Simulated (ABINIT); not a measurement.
# SnS2 (Berndtite-2T): G0W0 with and without spin-orbit coupling

Wanted: the effect of spin-orbit coupling on the quasiparticle gap of SnS2 (Berndtite-2T).

Method: PBE and many-body steps on it, plane waves, in ABINIT 10.8.3.

The database entry behind the starting cell differs from later determinations by our own check (c about 0.5 % short), so it need not match the best structure at ambient conditions.

## (1) The structure

It takes space group P-3m1 (No. 164, trigonal). Conventional cell: a = 3.639 Å, b = 3.639 Å, c = 5.868 Å, α = 90.00°, β = 90.00°, γ = 120.00°. Nearest to Sn lie 6 S at 2.56 Å. Nearest to S lie 3 Sn at 2.56 Å. Farther neighbours and most contacts between anions are not listed.

The cell and positions come from the Crystallography Open Database and are kept as given unless a step says otherwise.

## (2) Empty states on the mesh, 3×3×2 mesh, 83 bands

This step: ABINIT 10.8.3; DFT, PBE, plane waves, norm-conserving pseudopotentials.

The sums over transitions need many empty states on a uniform mesh; this step solves for them.

The input, run.abi:

```
acell 3*1.0 Angstrom
rprim 
  3.639000000016 -0.000000000004 0.000000000000
  -1.819500000005 3.151466444388 0.000000000000
  0.000000000000 0.000000000000 5.868000000000
ntypat 2
znucl 50 16
natom 3
typat 1 2 2
xred 
  0.000000000000 0.000000000000 0.000000000000
  0.333333333333 0.666666666667 0.250000000000
  0.666666666667 0.333333333333 0.750000000000
pp_dirpath "pseudos"
pseudos "Sn.upf, S.upf"
ecut 38
ngkpt 3 3 2
nshiftk 1
shiftk 0 0 0
kptopt 1
chksymbreak 0
iscf -2
irdden 1
istwfk *1
nband 83
nbdbuf 6
tolwfr 1e-09
nstep 60
prtvol 0
indata_prefix "in"
outdata_prefix "out"
tmpdata_prefix "tmp"
```

Launch:

```bash
$ OMP_NUM_THREADS=1 mpirun -n 4 abinit run.abi > log
```

Numbers of over 12 decimals in the logs are rounded to 6 here.

What it wrote:

```text
.Version 10.8.3 of ABINIT. v10.8.2 released Aug 2026.

 Symmetries : space group P-3 m 1 (#164); Bravais hP (primitive hexag.)
[... echo of the input left out ...]
== DATASET  1 ==================================================================
-   mpi_nproc: 4, omp_nthreads: 1 (-1 if OMP is not activated)

--- !DatasetInfo
iteration_state: {dtset: 1, }
dimensions: {natom: 3, nkpt: 6, mband: 83, nsppol: 1, nspinor: 1, nspden: 1, mpw: 5155, }
cutoff_energies: {ecut:  38.0, pawecutdg:  -1.0, }
[...]
1.70571    1.70776    1.70973    1.70973    1.74772    1.74772    1.75794    1.77153
   1.85117    1.85467    1.85467    1.86914    1.86914    1.96263    1.96738    1.97191
   1.97191    2.01602    2.02332
 prteigrs : prtvol=0 or 1, do not print more k-points.

== END DATASET(S) ==============================================================
================================================================================

 -outvars: echo values of variables after computation  --------
            nband          83
             nkpt           6
          spgroup         164
 [... the other variables as echoed above ...]

 Calculation completed.
```

It took 22 s on 4 MPI ranks of Arm Neoverse V1, shared host; peak memory 0.31 GiB; 89 s of CPU time.

This step gave:

```
gap                                                           : 1.903 eV
k of the valence top                                          : 0, 0, 0
k of the conduction bottom                                    : 0.3333, 0, 0.5
least direct gap                                              : 1.967 eV
k points computed                                             : 6
lowest point of the top converged band, above the valence top : 46.00 eV
```

On this mesh the gap is 1.903 eV.

The density comes from a self-consistent run that is not shown.

## (3) Screening, 3×3×2 mesh, 77 bands, screening to 119.7 eV

The RPA dielectric matrix is built and inverted for each q.

This step: RPA screening on PBE, plane waves, norm-conserving pseudopotentials.

run.abi, as its differences from that of step 2:

```diff
@@ -21,10 +21,11 @@
 chksymbreak 0
-iscf -2
-irdden 1
 istwfk *1
-nband 83
-nbdbuf 6
-tolwfr 1e-09
-nstep 60
-prtvol 0
+occopt 1
+irdwfk 1
+optdriver 3
+nband 77
+ecuteps 4.4
+inclvkb 0
+awtr 1
+symchi 1
 indata_prefix "in"
```

What it wrote:

```text
.Version 10.8.3 of ABINIT. v10.8.2 released Aug 2026.

 Symmetries : space group P-3 m 1 (#164); Bravais hP (primitive hexag.)
[... echo of the input left out ...]
== DATASET  1 ==================================================================
-   mpi_nproc: 4, omp_nthreads: 1 (-1 if OMP is not activated)

--- !DatasetInfo
iteration_state: {dtset: 1, }
dimensions: {natom: 3, nkpt: 6, mband: 77, nsppol: 1, nspinor: 1, nspden: 1, mpw: 5155, }
cutoff_energies: {ecut:  38.0, pawecutdg:  -1.0, }
electrons: {nelect:   3.40000000E+01, charge:   0.00000000E+00, occopt:   1.00000000E+00, tsmear:   1.00000000E-02, }

 SCREENING: Calculation of the susceptibility and dielectric matrices

 Based on a program developped by R.W. Godby, V. Olevano, G. Onida, and L. Reining.
 Incorporated in ABINIT by V. Olevano, G.-M. Rignanese, and M. Torrent.
.Using double precision arithmetic ; gwpc =  8

[... cell and pseudopotentials left out ...]
--------------------------------------------------------------------------------

 ==== K-mesh for the wavefunctions ====
 Number of points in the irreducible wedge :     6
[... list of points left out ...]
 Together with 12 symmetry operations and time-reversal symmetry
 yields    18 points in the full Brillouin Zone.

 ==== Q-mesh for the screening function ====
 Number of points in the irreducible wedge :     6
[... list of points left out ...]
 Together with 12 symmetry operations and time-reversal symmetry
 yields    18 points in the full Brillouin Zone.

 setmesh: FFT mesh size selected  =    24x   24x   45
          total number of points  =        25920

 vcoul_init : cutoff-mode = AUXILIARY_FUNCTION
 q-points for optical limit:   1
     1)      0.000010    0.000020    0.000030

- screening: taking advantage of time-reversal symmetry
- Maximum band index for partially occupied states nbvw = 17
- Remaining bands to be divided among processors   nbcw = 60
- Number of bands treated by each node ~15

 Number of electrons calculated from density =   34.0000; Expected =   34.0000
 average of density, n =  0.074868
 r_s =    1.4719
 omega_plasma =   26.3939 [eV]

 calculating chi0 at frequencies [eV] :
  1    0.000000E+00    0.000000E+00
  2    0.000000E+00    2.639395E+01

--------------------------------------------------------------------------------
  q-point number  1        q = ( 0.000000, 0.000000, 0.000000) [r.l.u.]
--------------------------------------------------------------------------------
[... chi0 elements left out ...]
 For q-point:  0.000010 0.000020 0.000030
  dielectric constant =  12.2539
  dielectric constant without local fields =  14.4167

  Average fulfillment of the sum rule on Im[epsilon] for q-point    1 :     48.75  [%]
[... wings left out ...]
  q-point number  2        q = ( 0.333333, 0.000000, 0.000000) [r.l.u.]
--------------------------------------------------------------------------------
[... chi0 elements left out ...]
  Average fulfillment of the sum rule on Im[epsilon] for q-point    2 :     54.20  [%]

 [... 4 further q-points ...]
```

Run time: 10 s. Hardware: 4 MPI ranks; peak memory 0.63 GiB; 41 s of CPU time.

Numbers from this step:

* ε∞ with local fields, on this mesh, along the program's q direction: 12.25
* the same without local fields: 14.42
* plasma frequency: 26.39 eV
* plane waves in the screening matrix: 197

Local fields lower ε∞ by 15 %. On a Γ-centred mesh this coarse the value itself is usually too large, while a short band sum pulls it down.

## (4) Scalar-relativistic

The self-energy is evaluated for the states that the input lists, and the levels follow from it, in one-shot runs by the linearised quasiparticle equation.

This step: G0W0 on PBE, plane waves, norm-conserving pseudopotentials.

run.abi, as its differences from that of step 3:

```diff
@@ -24,8 +24,17 @@
 irdwfk 1
-optdriver 3
+optdriver 4
 nband 77
+gwcalctyp 0
+ecutsigx 38
+symsigma 1
+nkptgw 2
+kptgw 
+  0.0000000000 0.0000000000 0.0000000000
+  0.3333333333 0.0000000000 0.5000000000
+bdgw 
+  15 19
+  16 19
 ecuteps 4.4
-inclvkb 0
-awtr 1
-symchi 1
+irdscr 1
+ppmodel 1
 indata_prefix "in"
```

What it wrote:

```text
.Version 10.8.3 of ABINIT. v10.8.2 released Aug 2026.

 Symmetries : space group P-3 m 1 (#164); Bravais hP (primitive hexag.)
[... echo of the input left out ...]
== DATASET  1 ==================================================================
-   mpi_nproc: 4, omp_nthreads: 1 (-1 if OMP is not activated)

--- !DatasetInfo
iteration_state: {dtset: 1, }
dimensions: {natom: 3, nkpt: 6, mband: 77, nsppol: 1, nspinor: 1, nspden: 1, mpw: 5155, }
cutoff_energies: {ecut:  38.0, pawecutdg:  -1.0, }
electrons: {nelect:   3.40000000E+01, charge:   0.00000000E+00, occopt:   1.00000000E+00, tsmear:   1.00000000E-02, }

 SIGMA: Calculation of the GW corrections

 Based on a program developped by R.W. Godby, V. Olevano, G. Onida, and L. Reining.
 Incorporated in ABINIT by V. Olevano, G.-M. Rignanese, and M. Torrent.
.Using double precision arithmetic ; gwpc =  8

[... cell and pseudopotentials left out ...]
--------------------------------------------------------------------------------

 ==== K-mesh for the wavefunctions ====
 Number of points in the irreducible wedge :     6
[... list of points left out ...]
 Together with 12 symmetry operations and time-reversal symmetry
 yields    18 points in the full Brillouin Zone.

 ==== Q-mesh for screening function ====
 Number of points in the irreducible wedge :     6
[... list of points left out ...]
 Together with 12 symmetry operations and time-reversal symmetry
 yields    18 points in the full Brillouin Zone.

 vcoul_init : cutoff-mode = AUXILIARY_FUNCTION
 q-points for optical limit:   1
     1)      0.000010    0.000020    0.000030
 setmesh: FFT mesh size selected  =    36x   36x   64
          total number of points  =        82944

 Number of electrons calculated from density =   34.0000; Expected =   34.0000
 average of density, n =  0.074868
 r_s =    1.4719
 omega_plasma =   26.3939 [eV]

 === KS Band Gaps ===
  >>>> For spin  1
   Minimum direct gap =   1.9668 [eV], located at k-point      :   0.0000  0.0000  0.0000
   Fundamental gap    =   1.9035 [eV], Top of valence bands at :   0.0000  0.0000  0.0000
                                       Bottom of conduction at :   0.3333  0.0000  0.5000
 SIGMA fundamental parameters:
 PLASMON POLE MODEL  1
 number of plane-waves for SigmaX                 5155
 number of plane-waves for SigmaC and W            197
 number of plane-waves for wavefunctions          5155
 number of bands                                    77
 number of independent spin polarizations            1
 number of spinorial components                      1
 number of k-points in IBZ                           6
 number of q-points in IBZ                           6
 number of symmetry operations                      12
 number of k-points in BZ                           18
 number of q-points in BZ                           18
 number of frequencies for dSigma/dE                 9
 frequency step for dSigma/dE [eV]                0.25
 number of omega for Sigma on real axis              0
 max omega for Sigma on real axis  [eV]           0.00
 zcut for avoiding poles [eV]                     0.10

 EPSILON^-1 parameters (SCR file):
 dimension of the eps^-1 matrix on file            197
 dimension of the eps^-1 matrix used               197
 number of plane-waves for wavefunctions          5155
 number of bands                                    77
 number of q-points in IBZ                           6
 number of frequencies                               2
 number of real frequencies                          1
 number of imag frequencies                          1

 matrix elements of self-energy operator (all in [eV])

 Perturbative Calculation

--- !SelfEnergy_ee
iteration_state: {dtset: 1, }
kpoint     : [   0.000,    0.000,    0.000, ]
spin       : 1
KS_gap     :    1.967
QP_gap     :    2.880
Delta_QP_KS:    0.913
data: !SigmaeeData |
     Band     E0 <VxcDFT>   SigX SigC(E0)      Z dSigC/dE  Sig(E)    E-E0       E
       15   4.476 -13.684 -16.341   2.451   0.775  -0.291 -13.844  -0.160   4.316
       16   4.476 -13.684 -16.341   2.451   0.775  -0.291 -13.844  -0.160   4.316
       17   4.862 -13.523 -16.120   2.378   0.776  -0.289 -13.692  -0.169   4.692
       18   6.828 -13.103  -8.858  -3.320   0.803  -0.246 -12.360   0.744   7.572
       19   8.516 -10.943  -6.247  -3.947   0.814  -0.228 -10.333   0.610   9.126

--- !SelfEnergy_ee
iteration_state: {dtset: 1, }
kpoint     : [   0.333,    0.000,    0.500, ]
spin       : 1
KS_gap     :    2.444
QP_gap     :    3.358
Delta_QP_KS:    0.914
data: !SigmaeeData |
     Band     E0 <VxcDFT>   SigX SigC(E0)      Z dSigC/dE  Sig(E)    E-E0       E
       16   3.792 -12.736 -15.637   2.551   0.776  -0.288 -13.007  -0.272   3.520
       17   4.321 -13.384 -16.086   2.451   0.775  -0.290 -13.579  -0.195   4.126
       18   6.765 -12.867  -8.929  -3.039   0.801  -0.249 -12.148   0.719   7.484
       19   9.841 -11.001  -6.263  -4.004   0.808  -0.237 -10.407   0.594  10.436

== END DATASET(S) ==============================================================
================================================================================

 -outvars: echo values of variables after computation  --------
           etotal      0.0000000000E+00
            nband          77
             nkpt           6
          spgroup         164
 [... the other variables as echoed above ...]

 Calculation completed.
```

Elapsed: 6.4 s, on 4 MPI ranks; peak memory 0.59 GiB.

Numbers from this step:

- G0W0 gap on the points computed: 2.792 eV
- starting gap on the mesh: 1.903 eV
- k of the valence top: 0, 0, 0
- k of the conduction bottom: 0.3333, 0, 0.5
- Z at the valence top: 0.776
- Z at the conduction bottom: 0.801
- least direct G0W0 gap on the computed points: 2.88 eV

The gap on the mesh goes from 1.90 eV to 2.79 eV, a correction of +0.89 eV.

## (5) Empty states on the mesh, 3×3×2 mesh, 168 bands

This step: DFT, PBE with spin-orbit coupling, plane waves, norm-conserving pseudopotentials.

run.abi, as its differences from that of step 4:

```diff
@@ -16,2 +16,3 @@
 ecut 38
+nspinor 2
 ngkpt 3 3 2
@@ -21,20 +22,10 @@
 chksymbreak 0
+iscf -2
+irdden 1
 istwfk *1
-occopt 1
-irdwfk 1
-optdriver 4
-nband 77
-gwcalctyp 0
-ecutsigx 38
-symsigma 1
-nkptgw 2
-kptgw 
-  0.0000000000 0.0000000000 0.0000000000
-  0.3333333333 0.0000000000 0.5000000000
-bdgw 
-  15 19
-  16 19
-ecuteps 4.4
-irdscr 1
-ppmodel 1
+nband 168
+nbdbuf 14
+tolwfr 1e-09
+nstep 60
+prtvol 0
 indata_prefix "in"
```

What it wrote:

```text
.Version 10.8.3 of ABINIT. v10.8.2 released Aug 2026.

 Symmetries : space group P-3 m 1 (#164); Bravais hP (primitive hexag.)
[... echo of the input left out ...]
== DATASET  1 ==================================================================
-   mpi_nproc: 4, omp_nthreads: 1 (-1 if OMP is not activated)

--- !DatasetInfo
iteration_state: {dtset: 1, }
dimensions: {natom: 3, nkpt: 6, mband: 168, nsppol: 1, nspinor: 2, nspden: 1, mpw: 5155, }
cutoff_energies: {ecut:  38.0, pawecutdg:  -1.0, }
[...]
1.86921    1.86921    1.96207    1.96207    1.96783    1.96783    1.97170    1.97170
   1.97231    1.97231    2.01209    2.01315    2.02280    2.02308    2.02560    2.03290
 prteigrs : prtvol=0 or 1, do not print more k-points.

== END DATASET(S) ==============================================================
================================================================================

 -outvars: echo values of variables after computation  --------
            nband         168
             nkpt           6
          spgroup         164
 [... the other variables as echoed above ...]

 Calculation completed.
```

Wall time 2.5 min (4 MPI ranks); peak memory 0.5 GiB; 9.9 min of CPU time.

Numbers from this step:

| Property | Result |
| --- | --- |
| gap | 1.900 eV |
| k of the valence top | 0, 0, 0 |
| k of the conduction bottom | 0.3333, 0, 0.5 |
| least direct gap | 1.966 eV |
| k points computed | 6 |
| lowest point of the top converged band, above the valence top | 45.99 eV |

On this mesh the gap is 1.900 eV.

The density comes from a self-consistent run that is not shown, made with spin-orbit coupling and fully relativistic files.

## (6) Screening, 3×3×2 mesh, 154 bands, screening to 119.7 eV

This step: RPA screening on PBE with spin-orbit coupling, plane waves, norm-conserving pseudopotentials.

run.abi, as its differences from that of step 5:

```diff
@@ -22,10 +22,11 @@
 chksymbreak 0
-iscf -2
-irdden 1
 istwfk *1
-nband 168
-nbdbuf 14
-tolwfr 1e-09
-nstep 60
-prtvol 0
+occopt 1
+irdwfk 1
+optdriver 3
+nband 154
+ecuteps 4.4
+inclvkb 0
+awtr 1
+symchi 1
 indata_prefix "in"
```

What it wrote:

```text
.Version 10.8.3 of ABINIT. v10.8.2 released Aug 2026.

 Symmetries : space group P-3 m 1 (#164); Bravais hP (primitive hexag.)
[... echo of the input left out ...]
== DATASET  1 ==================================================================
-   mpi_nproc: 4, omp_nthreads: 1 (-1 if OMP is not activated)

--- !DatasetInfo
iteration_state: {dtset: 1, }
dimensions: {natom: 3, nkpt: 6, mband: 154, nsppol: 1, nspinor: 2, nspden: 1, mpw: 5155, }
cutoff_energies: {ecut:  38.0, pawecutdg:  -1.0, }
electrons: {nelect:   3.40000000E+01, charge:   0.00000000E+00, occopt:   1.00000000E+00, tsmear:   1.00000000E-02, }

 SCREENING: Calculation of the susceptibility and dielectric matrices

 Based on a program developped by R.W. Godby, V. Olevano, G. Onida, and L. Reining.
 Incorporated in ABINIT by V. Olevano, G.-M. Rignanese, and M. Torrent.
.Using double precision arithmetic ; gwpc =  8

[... cell and pseudopotentials left out ...]
--------------------------------------------------------------------------------

 ==== K-mesh for the wavefunctions ====
 Number of points in the irreducible wedge :     6
[... list of points left out ...]
 Together with 12 symmetry operations and time-reversal symmetry
 yields    18 points in the full Brillouin Zone.

 ==== Q-mesh for the screening function ====
 Number of points in the irreducible wedge :     6
[... list of points left out ...]
 Together with 12 symmetry operations and time-reversal symmetry
 yields    18 points in the full Brillouin Zone.

 setmesh: FFT mesh size selected  =    24x   24x   45
          total number of points  =        25920

 vcoul_init : cutoff-mode = AUXILIARY_FUNCTION
 q-points for optical limit:   1
     1)      0.000010    0.000020    0.000030

- screening: taking advantage of time-reversal symmetry
- Maximum band index for partially occupied states nbvw = 34
- Remaining bands to be divided among processors   nbcw = 120
- Number of bands treated by each node ~30

 Number of electrons calculated from density =   34.0000; Expected =   34.0000
 average of density, n =  0.074868
 r_s =    1.4719
 omega_plasma =   26.3939 [eV]

 calculating chi0 at frequencies [eV] :
  1    0.000000E+00    0.000000E+00
  2    0.000000E+00    2.639395E+01

--------------------------------------------------------------------------------
  q-point number  1        q = ( 0.000000, 0.000000, 0.000000) [r.l.u.]
--------------------------------------------------------------------------------
[... chi0 elements left out ...]
 For q-point:  0.000010 0.000020 0.000030
  dielectric constant =  12.2698
  dielectric constant without local fields =  14.4361

  Average fulfillment of the sum rule on Im[epsilon] for q-point    1 :     48.78  [%]
[... wings left out ...]
  q-point number  2        q = ( 0.333333, 0.000000, 0.000000) [r.l.u.]
--------------------------------------------------------------------------------
[... chi0 elements left out ...]
  Average fulfillment of the sum rule on Im[epsilon] for q-point    2 :     54.23  [%]

 [... 4 further q-points ...]
```

Wall time 80 s (4 MPI ranks); peak memory 1.7 GiB; 5.3 min of CPU time.

Numbers from this step:

```
ε∞ with local fields, on this mesh, along the program's q direction : 12.27
the same without local fields                                       : 14.44
plasma frequency                                                    : 26.39 eV
plane waves in the screening matrix                                 : 197
```

(Part 1 of 2 ends here.)

[Paths, hosts, dates, memory and timing lines, banners, echoed tables and standing remarks are left out of the program output.]

[Logs are printed without paths, hosts, clocks, repeated set-up lines and the standing remarks that a program may print on its own settings, such as how far it seeks lower states.]

[Runs of the session that timed out or met a known fault of the program may be left out.]

[Hosts, paths, dates, database ids (printed as entryN), source tags and the programs' standing remarks are cut or masked in the printed files.]

[G0W0 gaps are taken among the corrected bands and points alone; a level outside them can change the order at an edge.]

[Where the unnamed code stands beside ABINIT at settings called matched, ABINIT's density can come from a denser mesh and the files from another edition; pairs whose starting gaps differed by over 0.03 eV were left out, so agreement reads better than it is.]
